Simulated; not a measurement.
# Tc of MoP (P-6m2) from its phonons

Aim: the phonon-mediated transition temperature of MoP (P-6m2) at ambient pressure, over a range of μ*. The cell shown first is a relaxed one, from steps not shown here.

Method: DFT PBE, scalar-relativistic, plane waves, PAW; PAW set soft_1.

Most raw output is cut from this account.

**1. The cell after earlier relaxation steps**

The structure is hexagonal, space group P-6m2 (No. 187). Conventional cell: a = 3.241 Å, b = 3.241 Å, c = 3.194 Å, α = 90.00°, β = 90.00°, γ = 120.00°. Nearest to Mo lie 6 P at 2.46 Å. P has 6 Mo at 2.46 Å nearest. Farther neighbours are not listed.

**2. Electron–phonon run: q 6×6×4, k 12×12×12, scattering 24×24×16**

The run that gives the couplings also evaluates McMillan's and Allen and Dynes's formulas and, where asked, the Eliashberg equations, over a range of μ*.

Contents of input.yaml:

```yaml
crystal:
  lattice:
    - [3.2412405761, 0.0, 0.0]
    - [-1.620620288, 2.8069966787, 0.0]
    - [0.0, 0.0, 3.1943006622]
  atoms:
    - { symbol: Mo, position: [0.0, 0.0, 0.0] }
    - { symbol: P, position: [0.3333333333, 0.6666666667, 0.5] }
kpoints:
  mp_grid: { grid: [12, 12, 12] }
hamiltonian:
  xc: pbe
  pseudopotentials: { kind: paw, paw: { folder: soft_1 } }
scf:
  occupations: { method: methfessel_paxton, width: 0.2 }
output:
  eigenvalues: true
phonons:
  method: dfpt
  qmesh: [6, 6, 4]
  temperatures: { t_max: 1000, t_step: 50 }
  qpath:
    path:
      - [[0.0, 0.0, 0.0], [0.5, 0.0, 0.0], [0.33333333, 0.33333333, 0.0], [0.0, 0.0, 0.0], [0.0, 0.0, 0.5], [0.5, 0.0, 0.5], [0.33333333, 0.33333333, 0.5], [0.0, 0.0, 0.5]]
      - [[0.5, 0.0, 0.5], [0.5, 0.0, 0.0]]
    npoints: 6
  electrical_resistivity:
    mesh: [24, 24, 16]
    temperatures: [20.0, 50.0, 80.0, 100.0, 150.0, 200.0, 273.0, 300.0, 400.0, 500.0, 600.0, 800.0]
  superconductivity: { mesh: [24, 24, 16] }
```

Command:

```
dft run input.yaml --threads 16 --pin off --max-ram 92160MiB --backend cuda --events-out ev --progress --plain --runs-dir out --max-vram 78GiB
```

It took 76 s on 1 × NVIDIA GB200 with 16 threads of Arm Neoverse V2, shared host; peak memory 8.3 GiB.

Numbers from this step:

```
volume per atom                                                                : 14.53 Å³/atom
metallic on mesh                                                               : yes
gap on the k-mesh                                                              : 0 eV
zero-point energy                                                              : 0.1046 eV/cell
share of imaginary modes in the plain interpolation between solved wavevectors : 0
highest frequency, solved or plainly interpolated                              : 436.7 cm⁻¹
Debye temperature (second moment)                                              : 555 K
resistivity at 300 K                                                           : 11.3 μΩ cm, mean of the axes
coupling constant λ                                                            : 0.2663
density of states at the Fermi level                                           : 0.4005 states/eV a spin and cell
log mean phonon energy ħω_log                                                  : 27.88 meV
transport coupling constant λ_tr                                               : 0.3072, 0.3072, 0.327 (xx, yy, zz)
Drude plasma energy                                                            : 5.08, 5.08, 5.922 eV (xx, yy, zz)
resistivity times mean free path                                               : 12.73, 12.73, 9.142 × 10⁻¹⁶ Ω m² (xx, yy, zz)
second-moment phonon energy ħω₂                                                : 32.80 meV
coupling λ by branch                                                           : 0.0894, 0.0557, 0.0356, 0.0265, 0.0216, 0.0377 (branches by rank of frequency)
```

An empty cell: under 1 mK by a formula, or no transition down to the floor of the Eliashberg search. Transition temperatures:

```
  μ*  McMillan Tc (K)  Allen–Dynes Tc (K)  isotropic Fermi-surface Tc (K)  isotropic full bandwidth Tc (K)  anisotropic Fermi-surface Tc (K)  anisotropic full bandwidth Tc (K)  anisotropic narrow window Tc (K)
0.08            0.134               0.135                           0.124                            0.124                             0.273                              0.273                             0.273
 0.1            0.041              0.0414                               -                                -                             0.128                              0.128                             0.128
0.12          0.00813             0.00819                               -                                -                                 -                                  -                                 -
0.13          0.00283             0.00285                               -                                -                                 -                                  -                                 -
0.14                -                   -                               -                                -                                 -                                  -                                 -
0.16                -                   -                               -                                -                                 -                                  -                                 -
 0.2                -                   -                               -                                -                                 -                                  -                                 -
```

**3. Resistivity: q 6×6×4, k 18×18×16, scattering 30×30×24**

The next rung changes the k mesh of the density and its response; the scattering mesh, which samples the Fermi surface.

input.yaml, as its differences from that of step 2:

```diff
@@ -9,3 +9,3 @@
 kpoints:
-  mp_grid: { grid: [12, 12, 12] }
+  mp_grid: { grid: [18, 18, 16] }
 hamiltonian:
@@ -27,4 +27,4 @@
   electrical_resistivity:
-    mesh: [24, 24, 16]
+    mesh: [30, 30, 24]
     temperatures: [20.0, 50.0, 80.0, 100.0, 150.0, 200.0, 273.0, 300.0, 400.0, 500.0, 600.0, 800.0]
-  superconductivity: { mesh: [24, 24, 16] }
+  superconductivity: { mesh: [30, 30, 24] }
```

Elapsed: 1.8 min, on 1 × NVIDIA GB200 with 16 threads; peak memory 8.2 GiB.

This step gave:

```
zero-point energy                                 : 0.1049 eV/cell
highest frequency, solved or plainly interpolated : 431.5 cm⁻¹
Debye temperature (second moment)                 : 556 K
resistivity at 300 K                              : 11.37 μΩ cm, mean of the axes
coupling constant λ                               : 0.2695
density of states at the Fermi level              : 0.3983 states/eV a spin and cell
log mean phonon energy ħω_log                     : 27.81 meV
transport coupling constant λ_tr                  : 0.3085, 0.3085, 0.3325 (xx, yy, zz)
Drude plasma energy                               : 5.088, 5.088, 5.917 eV (xx, yy, zz)
resistivity times mean free path                  : 12.74, 12.74, 9.124 × 10⁻¹⁶ Ω m² (xx, yy, zz)
second-moment phonon energy ħω₂                   : 32.72 meV
coupling λ by branch                              : 0.0914, 0.0565, 0.0357, 0.0262, 0.0217, 0.0381 (branches by rank of frequency)
```

An empty cell: under 1 mK by a formula, or no transition down to the floor of the Eliashberg search. Transition temperatures:

```
  μ*  McMillan Tc (K)  Allen–Dynes Tc (K)  isotropic Fermi-surface Tc (K)  isotropic full bandwidth Tc (K)  anisotropic Fermi-surface Tc (K)  anisotropic full bandwidth Tc (K)  anisotropic narrow window Tc (K)
0.08            0.149               0.151                           0.138                            0.138                             0.299                              0.299                             0.299
 0.1           0.0474              0.0478                               -                                -                             0.143                              0.143                             0.143
0.12          0.00997              0.0101                               -                                -                                 -                                  -                                 -
0.13          0.00363             0.00366                               -                                -                                 -                                  -                                 -
0.14          0.00106             0.00106                               -                                -                                 -                                  -                                 -
0.16                -                   -                               -                                -                                 -                                  -                                 -
 0.2                -                   -                               -                                -                                 -                                  -                                 -
```

Between step 2 and this run (k-mesh 18×18×16 and scattering mesh 30×30×24) the value for the log mean phonon energy ħω_log moves from 27.9 meV to 27.8 meV.

**4. Electron–phonon run: q 6×6×6, k 18×18×18, scattering 36×36×32**

The next rung changes the q mesh, which sets the reach of the force constants and couplings; the k mesh of the density and its response; the scattering mesh, which samples the Fermi surface.

input.yaml, the sections that differ from step 3:

```yaml
kpoints:
  mp_grid: { grid: [18, 18, 18] }
phonons:
  method: dfpt
  qmesh: [6, 6, 6]
  temperatures: { t_max: 1000, t_step: 50 }
  qpath:
    path:
      - [[0.0, 0.0, 0.0], [0.5, 0.0, 0.0], [0.33333333, 0.33333333, 0.0], [0.0, 0.0, 0.0], [0.0, 0.0, 0.5], [0.5, 0.0, 0.5], [0.33333333, 0.33333333, 0.5], [0.0, 0.0, 0.5]]
      - [[0.5, 0.0, 0.5], [0.5, 0.0, 0.0]]
    npoints: 6
  electrical_resistivity:
    mesh: [36, 36, 32]
    temperatures: [20.0, 50.0, 80.0, 100.0, 150.0, 200.0, 273.0, 300.0, 400.0, 500.0, 600.0, 800.0]
  superconductivity: { mesh: [36, 36, 32] }
# crystal, hamiltonian, scf, output: as in step 3
```

The job ended after 3.7 min (1 × NVIDIA GB200 with 16 threads; peak memory 9.8 GiB; 32 min of CPU time).

This step gave:

```
zero-point energy                                 : 0.1050 eV/cell
highest frequency, solved or plainly interpolated : 431.9 cm⁻¹
coupling constant λ                               : 0.2698
density of states at the Fermi level              : 0.4 states/eV a spin and cell
log mean phonon energy ħω_log                     : 27.85 meV
transport coupling constant λ_tr                  : 0.3093, 0.3093, 0.3324 (xx, yy, zz)
Drude plasma energy                               : 5.088, 5.088, 5.931 eV (xx, yy, zz)
resistivity times mean free path                  : 12.74, 12.74, 9.077 × 10⁻¹⁶ Ω m² (xx, yy, zz)
second-moment phonon energy ħω₂                   : 32.77 meV
coupling λ by branch                              : 0.0911, 0.0564, 0.0357, 0.0261, 0.0218, 0.0386 (branches by rank of frequency)
```

An empty cell: under 1 mK by a formula, or no transition down to the floor of the Eliashberg search. Transition temperatures:

```
  μ*  McMillan Tc (K)  Allen–Dynes Tc (K)  isotropic Fermi-surface Tc (K)  isotropic full bandwidth Tc (K)  anisotropic Fermi-surface Tc (K)  anisotropic full bandwidth Tc (K)  anisotropic narrow window Tc (K)
0.08            0.151               0.152                            0.14                             0.14                             0.303                              0.303                             0.303
 0.1           0.0482              0.0486                               -                                -                             0.145                              0.145                             0.145
0.12           0.0102              0.0103                               -                                -                                 -                                  -                                 -
0.13          0.00372             0.00375                               -                                -                                 -                                  -                                 -
0.14          0.00109              0.0011                               -                                -                                 -                                  -                                 -
0.16                -                   -                               -                                -                                 -                                  -                                 -
 0.2                -                   -                               -                                -                                 -                                  -                                 -
```

The Eliashberg function α²F has structure finer than the step of the table below, so its rows give means over 2 meV, whole bins alone (the curve runs from 0.21 to 53.5 meV). Peaks (meV: height): α²F 21.6: 0.405, 26.6: 0.188, 30.8: 0.0841, 46.4: 0.313, 49.3: 0.278; α²F tr 21.6: 0.584, 26.6: 0.250, 46.4: 0.436, 49.3: 0.323.

Table of Eliashberg function α²F by phonon energy; means over each step:

```
phonon energy (meV)      α²F   α²F tr
                  2   9.0e-5        0
                  4   4.1e-4   4.5e-5
                  6   9.3e-4   3.0e-4
                  8  0.00185   8.9e-4
                 10  0.00395  0.00301
                 12  0.00861  0.00806
                 14   0.0173   0.0173
                 16   0.0368   0.0379
                 18   0.0641   0.0720
                 20    0.133    0.173
                 22    0.246    0.341
                 24    0.166    0.205
                 26    0.135    0.177
                 28    0.118    0.163
                 30   0.0553   0.0679
                 32   0.0359   0.0449
                 34   7.9e-4   5.7e-4
                 36   1.4e-4   6.7e-5
                 38  0.00276  0.00200
                 40   0.0183   0.0143
                 42   0.0780   0.0804
                 44    0.151    0.148
                 46    0.219    0.270
                 48    0.146    0.163
                 50    0.232    0.234
                 52    0.162   0.0923
```

The Eliashberg function α²F has structure finer than the step of the table below, so its rows give means over 1 meV, whole bins alone (the curve runs from 0.21 to 53.5 meV). Peaks (meV: height): α²F 21.6: 0.405, 26.6: 0.188, 30.8: 0.0841, 46.4: 0.313, 49.3: 0.278; Mo 21.6: 0.34, 26.6: 0.181, 30.8: 0.0756, 46.4: 0.0701; P 21.6: 0.0645, 46.4: 0.243, 49.3: 0.245.

Table of Eliashberg function α²F by phonon energy; means over each step:

```
phonon energy (meV)      α²F       Mo        P
                  1   1.5e-6   1.5e-6        0
                  2   9.0e-5   8.1e-5        0
                  3   2.1e-4   1.6e-4   5.6e-5
                  4   4.0e-4   3.0e-4   1.0e-4
                  5   6.4e-4   4.6e-4   1.5e-4
                  6   9.0e-4   6.8e-4   2.2e-4
                  7  0.00135   9.7e-4   3.4e-4
                  8  0.00183  0.00136   4.5e-4
                  9  0.00254  0.00191   6.3e-4
                 10  0.00388  0.00291   9.9e-4
                 11  0.00580  0.00430  0.00145
                 12  0.00851  0.00636  0.00218
                 13   0.0121  0.00897  0.00311
                 14   0.0168   0.0125  0.00433
                 15   0.0255   0.0190  0.00657
                 16   0.0369   0.0275  0.00939
                 17   0.0485   0.0364   0.0121
                 18   0.0634   0.0481   0.0153
                 19   0.0841   0.0647   0.0193
                 20    0.126   0.0995   0.0267
                 21    0.236    0.193   0.0422
                 22    0.265    0.221   0.0433
                 23    0.164    0.138   0.0257
                 24    0.170    0.148   0.0215
                 25    0.144    0.130   0.0136
                 26    0.122    0.115  0.00725
                 27    0.173    0.168  0.00539
                 28    0.128    0.126  0.00196
                 29   0.0378   0.0366  0.00119
                 30   0.0551   0.0486  0.00648
                 31   0.0753   0.0682  0.00710
                 32   0.0313   0.0289  0.00246
                 33  0.00487  0.00438   5.2e-4
                 34   2.2e-4   2.2e-4   1.4e-5
                 35        0        0        0
                 36   4.0e-5        0   3.0e-5
                 37   8.3e-4   1.8e-5   7.8e-4
                 38  0.00248   1.4e-4  0.00234
                 39  0.00703   4.9e-4  0.00654
                 40   0.0183  0.00121   0.0171
                 41   0.0315  0.00265   0.0288
                 42   0.0779  0.00636   0.0716
                 43    0.127   0.0140    0.113
                 44    0.152   0.0224    0.130
                 45    0.170   0.0306    0.140
                 46    0.240   0.0511    0.189
                 47    0.179   0.0408    0.139
                 48    0.116   0.0191   0.0964
                 49    0.241   0.0297    0.212
                 50    0.235   0.0268    0.208
                 51    0.187   0.0186    0.168
                 52    0.172   0.0137    0.159
                 53   0.0850  0.00415   0.0808
```

Anisotropic full-bandwidth solution, weighted at the Fermi level. Gaps:

```
mu*   T (K)  mean gap (meV)  5 % (meV)  95 % (meV)  mean Z
0.1  0.0364          0.0173    0.00322      0.0259    1.27
0.1  0.0727          0.0164    0.00298      0.0245    1.27
0.1   0.109          0.0132    0.00235      0.0196    1.27
0.1   0.131         0.00891    0.00157      0.0133    1.27
```

The share of the Fermi-level states by lambda of a state:

```
lambda of a state  share of the Fermi-level states
            0.159                            0.136
            0.170                           0.0941
            0.182                           0.0015
            0.193                                0
            0.205                           1.0e-4
            0.216                           0.0017
            0.228                           0.0036
            0.239                           0.0134
            0.251                           0.0197
            0.263                           0.0501
            0.274                           0.0889
            0.286                            0.092
            0.297                            0.246
            0.309                           0.0828
            0.320                           0.0346
            0.332                           0.0262
            0.343                           0.0215
            0.355                           0.0189
            0.366                           0.0211
            0.378                           0.0177
            0.390                           0.0068
            0.401                             0.02
            0.413                            0.003
            0.424                           1.0e-4
```

**5. Results**

```
meshes                                : q 6×6×6, k 18×18×18, scattering 36×36×32
coupling constant λ                   : 0.270
log mean phonon energy ħω_log         : 27.9 meV
Allen–Dynes Tc at μ* = 0.1            : 0.0486 K
Allen–Dynes Tc at μ* = 0.13           : 0.00375 K
anisotropic Eliashberg Tc at μ* = 0.1 : 0.145 K
```

What this shows: In the last run (PBE, q 6×6×6, k 18×18×18, scattering 36×36×32), with λ = 0.27 and ħω_log = 27.9 meV, Tc at μ* = 0.13 is 0.0037 K by McMillan's formula and 0.0037 K by Allen and Dynes's. In that run Allen and Dynes's formula gives no transition above 0.05 K at μ* = 0.10 or more. The run's transport test calls it not converged in the mesh. Over the runs, λ takes the values 0.266, 0.270 and 0.270, in the order shown. μ* is a typed number, phonons are harmonic, and spin fluctuations are left out; at μ* = 0.13 McMillan's formula turns 1 % in λ into about 21 % in Tc.

[Logs are printed without paths, hosts, clocks, repeated set-up lines and the standing remarks that a program may print on its own settings, such as how far it seeks lower states.]

[Hosts, paths, dates, database ids (printed as entryN), source tags and the programs' standing remarks are cut or masked in the printed files.]
